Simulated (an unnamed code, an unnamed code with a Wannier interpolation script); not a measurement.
**Settings in Wannier-interpolated G0W0: GeS (Pnma)**

Aim: vary the Wannier model and the GW settings for GeS (Pnma) and see what the interpolated bands lose.

Main program and level: unnamed code; maximally localised Wannier functions, PBEsol, plane waves, PAW.

## Step 1: Set-up

The structure is orthorhombic, space group Pnma (No. 62). Conventional cell: a = 10.481 Å, b = 3.646 Å, c = 4.299 Å, α = 90.00°, β = 90.00°, γ = 90.00°. Nearest to Ge lie 3 S at 2.44 to 2.45 Å. Nearest to S lie 3 Ge at 2.44 to 2.45 Å. Farther neighbours and most contacts between anions are not listed.

The cell and positions come from the Crystallography Open Database and are kept as given unless a step says otherwise. The default PAW set here is soft_2. Its files were made with PBE.

## Step 2: Wannier model on 4×8×8

Localised functions give a small Hamiltonian that interpolates between mesh points at no cost.

Contents of input.yaml:

```yaml
crystal:
  lattice:
    - [10.481, 0.0, 0.0]
    - [0.0, 3.646, 0.0]
    - [0.0, 0.0, 4.299]
  atoms:
    - { symbol: Ge, position: [0.1221, 0.25, 0.1277] }
    - { symbol: Ge, position: [0.3779, 0.75, 0.6277] }
    - { symbol: Ge, position: [0.6221, 0.25, 0.3723] }
    - { symbol: Ge, position: [0.8779, 0.75, 0.8723] }
    - { symbol: S, position: [0.8495, 0.25, 0.5023] }
    - { symbol: S, position: [0.6505, 0.75, 0.0023] }
    - { symbol: S, position: [0.3495, 0.25, 0.9977] }
    - { symbol: S, position: [0.1505, 0.75, 0.4977] }
kpoints:
  mp_grid: { grid: [2, 4, 4] }
hamiltonian:
  xc: pbesol
scf:
  occupations: { method: fixed }
  n_extra_bands: 87
output:
  wannier:
    kmesh: [4, 8, 8]
    projections:
      - { species: Ge, l: s, shell: 4 }
      - { species: Ge, l: p, shell: 4 }
      - { species: S, l: p, shell: 3 }
    minimise: true
    write_hr: true
    seedname: w
    conv_tol: 1.0e-07
    max_iter: 4000
    disentanglement:
      window: [-1.62, 15.75]
      frozen_window: [-1.62, 11.22]
      conv_tol: 1.0e-08
```

Started as:

```sh
> dft run input.yaml --threads 3 --pin off --max-ram 92160MiB --backend cuda --events-out ev --progress --plain --runs-dir out --devices 1 --max-vram 13GiB
```

Numbers of over 12 decimals in the logs are rounded to 6 here.

Output:

```text
scf.n_extra_bands = 87 over 40 filled bands (N_el = 80.0): the run solves 127 bands
GPUs: using 1 of 1 available (devices: 1).
Engine: dft, x86_64-unknown-linux-gnu
Pseudopotentials: kind: paw
Pseudopotential: Ge, paw, valence charge 14, recommended cutoff 420 eV (normal), Ge.paw
Pseudopotential: S, paw, valence charge 6, recommended cutoff 420 eV (normal), S.paw
Functional definition: PBEsol
  exchange = pbesol_x
  correlation = pbesol_c
device memory: the entry about to start is reckoned to put 4.6 GiB on a device that reports 51.2 GiB free (of which the cap on the GPU budget leaves the run 13.0 GiB)
GPU FFT provider: cuFFT
GPU libraries: cuBLAS 13.8.2, cuFFT 12.4.0, cuSOLVER 12.3.4
Crystal: 8 atoms, lattice volume = 164.281 Å³
Basis set: ecut = 420 eV, 3225 PW (Γ)
Bands: 127, of which v1, the nominal top of the filled ones, is band 40 counted from 1 (39 counted from 0)
Symmetry: 8 space group operations
Space group: Pnma (ITA 62), of the structure as read, at distance tolerance 5.5e-5 Å
k-points: 18 of 32
Non-local potential: Ge, projectors of the file, l = 0: 2, l = 1: 2, l = 2: 3, l = 3: 1
Non-local potential: S, projectors of the file, l = 0: 2, l = 1: 2, l = 2: 2
PAW form: soft (Blöchl's): semilocal exchange-correlation on the pseudo side does not see the compensation charge
PAW frozen core: Ge, regenerated for the run's functional, and the local potential with it (the file was generated under x = pbe(κ = 0.804, μ = 0.219515), c = pbe(β = 0.066725))
PAW frozen core: S, regenerated for the run's functional, and the local potential with it (the file was generated under x = pbe(κ = 0.804, μ = 0.219515), c = pbe(β = 0.066725))
PAW one-centre angular grid: Ge, 590 points (default); XC on 64 Gauss nodes
PAW one-centre angular grid: S, 110 points (default); XC on 64 Gauss nodes
Initial density: superposition of atomic densities (neutral atoms: chi_scale 0, normalization atom), corrected by the library's trained network
Initial wavefunctions: pseudopotential atomic-orbital guess
GPU buffer pool allocated for 54000 grid points (all kernels)
GPU transforms: local potential and band sums: pruned to the plane-wave sphere, on 72×25×30
Functional: x = pbesol(κ = 0.804, μ = 0.123457), c = pbesol(β = 0.046)
SCF iter   1: F=—  HF=-20556.003658 eV  |F-HF|=—  |Δ(HF+E_count)|=         —  Δρ=5.27e-3  dr2=8.50e-2  ethr=1.77e-3  ⟨swp⟩=4.2  Hψ=7800  notcnv=0  defer=1479
preconditioner: auto → Resta (q_TF=auto, 2.420 Å⁻¹)  ε∞=1.6  [insulator: Δε(μ)=0.976 eV  Ē_g=32.641 eV  n_scr=44 (ndim 8)  ℏωp=25.9 eV  f_vac=0.000  ε∞_Penn≈1.6]
SCF iter   2: F=—  HF=-20555.978324 eV  |F-HF|=—  |Δ(HF+E_count)|=   2.53e-2  Δρ=1.47e-3  dr2=3.92e-3  ethr=1.06e-4  ⟨swp⟩=2.0  Hψ=2688  notcnv=0  defer=1524
SCF iter   3: F=—  HF=-20555.977876 eV  |F-HF|=—  |Δ(HF+E_count)|=   4.48e-4  Δρ=7.06e-4  dr2=6.39e-4  ethr=4.90e-6  ⟨swp⟩=3.0  Hψ=1590  notcnv=0  defer=1524
SCF iter   4: F=—  HF=-20555.977990 eV  |F-HF|=—  |Δ(HF+E_count)|=   1.14e-4  Δρ=3.07e-4  dr2=1.40e-4  ethr=7.98e-7  ⟨swp⟩=2.1  Hψ=1563  notcnv=0  defer=1447
SCF iter   5: F=—  HF=-20555.977905 eV  |F-HF|=—  |Δ(HF+E_count)|=   8.51e-5  Δρ=6.02e-5  dr2=5.57e-6  ethr=1.75e-7  ⟨swp⟩=2.8  Hψ=1604  notcnv=0  defer=1447
SCF iter   6: F=—  HF=-20555.978002 eV  |F-HF|=—  |Δ(HF+E_count)|=   9.73e-5  Δρ=9.33e-6  dr2=1.53e-7  ethr=6.96e-9  ⟨swp⟩=2.0  Hψ=1095  notcnv=0  defer=1447
SCF iter   7: F=-20555.978002 eV  HF=-20555.978002 eV  |F-HF|=6.41e-9  |Δ(HF+E_count)|=   1.97e-8  Δρ=3.20e-6  dr2=1.22e-8  ethr=1.25e-10  ⟨swp⟩=11.3  Hψ=15804  notcnv=0
SCF 1 converged in 7 iterations: F = -20555.978002 eV  dr2 = 1.22e-8
[...]
device memory: the entry about to start is reckoned to put 5.5 GiB (of the 5.7 GiB reckoned in all, the device holds 0.2 GiB already) on a device that reports 56.3 GiB free (of which the cap on the GPU budget leaves the run 12.9 GiB)
NSCF: frozen V_eff on 18 k-points
[...]
device memory: the entry about to start is reckoned to put 4.7 GiB on a device that reports 56.5 GiB free (of which the cap on the GPU budget leaves the run 13.0 GiB)
NSCF: frozen V_eff on 79 k-points
the Wannier pass solved 79 of the 256 points of its mesh, and has the states at the others by symmetry: states obtained by the crystal's operations at points that were solved too leave a residual of 4.03e-13 eV (read by the count's bands and the next), within 1.11e-5 eV
SCF converged after 7 iterations
Free energy (F): -20555.978002 eV
Harris-Foulkes:  -20555.978002 eV  (|F-HF|=6.41e-9)
Internal energy: -20555.978002 eV  (E = F + TS)
E sigma→0 (E₀):  -20555.978002 eV
Fermi energy:    7.464670 eV
--- Per-component energies (eV) ---
  E_band       = -607.617835
  E_kinetic    = 863.462599
  E_local      = -10264.465375  (includes V_loc(G=0)·N_el)
  E_nonlocal   = 1779.449958
  E_hartree    = 4428.943809
  E_xc         = -682.687119
  E_vxc        = -605.473116  (∫ρ·V_xc dr)
  E_paw        = -10234.526202  (= ΣΔE_a)
  E_vpaw       = -1238.477194  (= ΣTr[D̂ρ^β])
  E_aug_tail   = 0.001323  (compensation charges beyond the density's cutoff)
  E_ewald      = -6450.076537
  E_core_change = 3.919542  (= ΣΔE_core)
  E_smearing   = -0.000000  (= −TS)
  E_closure    = -0.000000  (closes the sum)
  Σ components = -20555.978002   (vs F -20555.978002, Δ=0.00e0)
--- Band table (eV; the first three rows and the last of 18) ---
  k-point 0: bands = [... 36 lower, 5.8114, 6.6050, 6.6167, 7.4647, 8.5156, 9.9485, 10.1459, 10.4497, ... 83 higher]
  k-point 1: bands = [... 36 lower, 5.8281, 6.4198, 7.2049, 7.3813, 8.9124, 9.2812, 9.8556, 10.1859, ... 83 higher]
  k-point 2: bands = [... 36 lower, 6.4866, 6.4866, 7.2642, 7.2642, 9.1278, 9.1278, 10.0155, 10.0155, ... 83 higher]
  k-point 17: bands = [... 36 lower, 6.0223, 6.0223, 6.0223, 6.0223, 10.2277, 10.2277, 10.2277, 10.2277, ... 83 higher]
Wannier search: line search 1 of at most 4000: gauge-dependent spread (as the search counts it) 13.6332301 Å², largest recent change 2.4e0 Å² and fall left 1.3e-2 Å² against conv_tol 1.0e-7 Å², 0 stops escaped
```

It took 19 s on 1 × NVIDIA H100 80GB HBM3 (shared by 6 runs) with 3 threads of AMD EPYC 7R13 (Zen 3), shared host; peak memory 1.4 GiB; 27 s of CPU time.

The column dr2 measures how far the density is from self-consistency, as an energy; F and HF (Harris–Foulkes) agree once it is small.

Numbers from this step:

```
gauge-invariant spread     : 59.03 Å²
diagonal spread            : 0.2792 Å²
off-diagonal spread        : 7.082 Å²
total spread               : 66.39 Å²
least projectability       : 0.2718
localisation steps         : 33
disentanglement steps      : 86
r.m.s. interpolation error : 0.002557 eV
r.m.s. error near the gap  : 0.003160 eV
```

Near the gap the model misses directly solved bands by 3.2 meV r.m.s. and by 35 meV at most in the window tested. This tests the starting bands, not the corrections carried with them.

## Step 3: Wannier model on 2×4×4

Changes to input.yaml since step 2:

```diff
@@ -23,3 +23,3 @@
   wannier:
-    kmesh: [4, 8, 8]
+    kmesh: [2, 4, 4]
     projections:
```

Output:

```text
[...]
GPUs: using 1 of 1 available (devices: 1).
[...]
GPU FFT provider: cuFFT
GPU libraries: cuBLAS 13.8.2, cuFFT 12.4.0, cuSOLVER 12.3.4
Crystal: 8 atoms, lattice volume = 164.281 Å³
Basis set: ecut = 420 eV, 3225 PW (Γ)
Bands: 127, of which v1, the nominal top of the filled ones, is band 40 counted from 1 (39 counted from 0)
Symmetry: 8 space group operations
[...]
k-points: 18 of 32
[...]
GPU buffer pool allocated for 54000 grid points (all kernels)
[...]
SCF iter   1: F=—  HF=-20556.003658 eV  |F-HF|=—  |Δ(HF+E_count)|=         —  Δρ=5.27e-3  dr2=8.50e-2  ethr=1.77e-3  ⟨swp⟩=4.2  Hψ=7800  notcnv=0  defer=1479
[...]
SCF iter   7: F=-20555.978002 eV  HF=-20555.978002 eV  |F-HF|=6.41e-9  |Δ(HF+E_count)|=   1.97e-8  Δρ=3.20e-6  dr2=1.22e-8  ethr=1.25e-10  ⟨swp⟩=11.3  Hψ=15804  notcnv=0
SCF 1 converged in 7 iterations: F = -20555.978002 eV  dr2 = 1.22e-8
[...]
NSCF: frozen V_eff on 18 k-points
[...]
SCF converged after 7 iterations
Free energy (F): -20555.978002 eV
[...]
Internal energy: -20555.978002 eV  (E = F + TS)
E sigma→0 (E₀):  -20555.978002 eV
Fermi energy:    7.464670 eV
[...]
--- Band table (eV; the first three rows and the last of 18) ---
  k-point 0: bands = [... 36 lower, 5.8114, 6.6050, 6.6167, 7.4647, 8.5156, 9.9485, 10.1459, 10.4497, ... 83 higher]
  k-point 1: bands = [... 36 lower, 5.8281, 6.4198, 7.2049, 7.3813, 8.9124, 9.2812, 9.8556, 10.1859, ... 83 higher]
  k-point 2: bands = [... 36 lower, 6.4866, 6.4866, 7.2642, 7.2642, 9.1278, 9.1278, 10.0155, 10.0155, ... 83 higher]
  k-point 17: bands = [... 36 lower, 6.0223, 6.0223, 6.0223, 6.0223, 10.2277, 10.2277, 10.2277, 10.2277, ... 83 higher]
[...]
```

The job ended after 15 s (1 × NVIDIA H100 80GB HBM3 (shared by 6 runs) with 3 threads; peak memory 1 GiB; 12 s of CPU time).

This step gave:

* gauge-invariant spread: 51.23 Å²
* diagonal spread: 0.2334 Å²
* off-diagonal spread: 7.731 Å²
* total spread: 59.19 Å²
* least projectability: 0.2792
* localisation steps: 32
* disentanglement steps: 35
* r.m.s. interpolation error: 0.02314 eV
* r.m.s. error near the gap: 0.02607 eV

Near the gap the model misses directly solved bands by 26.1 meV r.m.s. and by 266 meV at most in the window tested. This tests the starting bands, not the corrections carried with them.

Frozen up to 3.75 eV; above it the model need not follow the bands. The electronic bands at the labelled points (eV, zero at the valence-band top; v1 is the highest filled band, c1 the lowest empty one):

```csv
point,v4,v3,v2,v1,c1,c2,c3,c4
Γ,-1.66,-0.86,-0.85,0.00,1.05,2.48,2.68,2.98
halfway,-1.72,-1.47,-0.69,-0.09,1.75,2.37,2.52,2.84
X,-1.90,-1.90,-0.37,-0.37,2.31,2.31,2.56,2.56
halfway,-1.74,-1.74,-0.45,-0.45,1.79,1.79,2.87,2.87
S,-1.51,-1.51,-1.51,-1.51,1.76,1.76,1.76,1.76
halfway,-1.49,-1.49,-1.32,-1.32,1.58,1.58,1.63,1.63
Y,-1.46,-1.46,-1.13,-1.13,1.47,1.47,1.52,1.52
halfway,-1.87,-0.80,-0.61,-0.34,1.46,1.51,2.28,2.93
Γ,-1.66,-0.86,-0.85,0.00,1.05,2.48,2.68,2.98
halfway,-1.64,-1.05,-0.26,-0.09,1.44,1.81,2.39,2.72
Z,-0.98,-0.98,-0.20,-0.20,1.66,1.66,2.55,2.55
halfway,-0.83,-0.83,-0.21,-0.21,1.64,1.64,2.45,2.45
U,-0.74,-0.74,-0.23,-0.23,1.64,1.64,2.39,2.39
halfway,-1.51,-1.51,-1.18,-1.18,2.95,2.95,3.61,3.61
R,-1.45,-1.45,-1.45,-1.45,2.76,2.76,2.76,2.76
halfway,-1.90,-1.90,-1.34,-1.34,2.92,2.92,3.06,3.06
T,-2.20,-2.20,-1.40,-1.40,3.09,3.09,3.28,3.28
halfway,-1.53,-1.53,-0.68,-0.68,2.01,2.01,3.53,3.53
Z,-0.98,-0.98,-0.20,-0.20,1.66,1.66,2.55,2.55
jump to X,-1.90,-1.90,-0.37,-0.37,2.31,2.31,2.56,2.56
halfway,-1.19,-1.19,-0.64,-0.64,2.18,2.18,2.61,2.61
U,-0.74,-0.74,-0.23,-0.23,1.64,1.64,2.39,2.39
jump to Y,-1.46,-1.46,-1.13,-1.13,1.47,1.47,1.52,1.52
halfway,-2.13,-2.13,-0.89,-0.89,1.63,1.63,3.04,3.04
T,-2.20,-2.20,-1.40,-1.40,3.09,3.09,3.28,3.28
jump to S,-1.51,-1.51,-1.51,-1.51,1.76,1.76,1.76,1.76
```

The same for Kohn-Sham, solved directly:

```csv
point,v4,v3,v2,v1,c1,c2,c3,c4
Γ,-1.66,-0.86,-0.85,0.00,1.05,2.48,2.68,2.98
X,-1.90,-1.90,-0.37,-0.37,2.31,2.31,2.56,2.56
S,-1.51,-1.51,-1.51,-1.51,1.76,1.76,1.76,1.76
Y,-1.46,-1.46,-1.13,-1.13,1.47,1.47,1.52,1.52
Γ,-1.66,-0.86,-0.85,0.00,1.05,2.48,2.68,2.98
Z,-0.98,-0.98,-0.20,-0.20,1.66,1.66,2.55,2.55
U,-0.74,-0.74,-0.23,-0.23,1.64,1.64,2.39,2.39
R,-1.45,-1.45,-1.45,-1.45,2.76,2.76,2.76,2.76
T,-2.20,-2.20,-1.40,-1.40,3.09,3.09,3.28,3.28
Z,-0.98,-0.98,-0.20,-0.20,1.66,1.66,2.55,2.55
X,-1.90,-1.90,-0.37,-0.37,2.31,2.31,2.56,2.56
U,-0.74,-0.74,-0.23,-0.23,1.64,1.64,2.39,2.39
Y,-1.46,-1.46,-1.13,-1.13,1.47,1.47,1.52,1.52
T,-2.20,-2.20,-1.40,-1.40,3.09,3.09,3.28,3.28
```

(Part 1 of 2 ends here.)

[Paths, hosts, dates, memory and timing lines, banners, echoed tables and standing remarks are left out of the program output.]

[Logs are printed without paths, hosts, clocks, repeated set-up lines and the standing remarks that a program may print on its own settings, such as how far it seeks lower states.]

[Runs of the session that timed out or met a known fault of the program may be left out.]

[Hosts, paths, dates, database ids (printed as entryN), source tags and the programs' standing remarks are cut or masked in the printed files.]
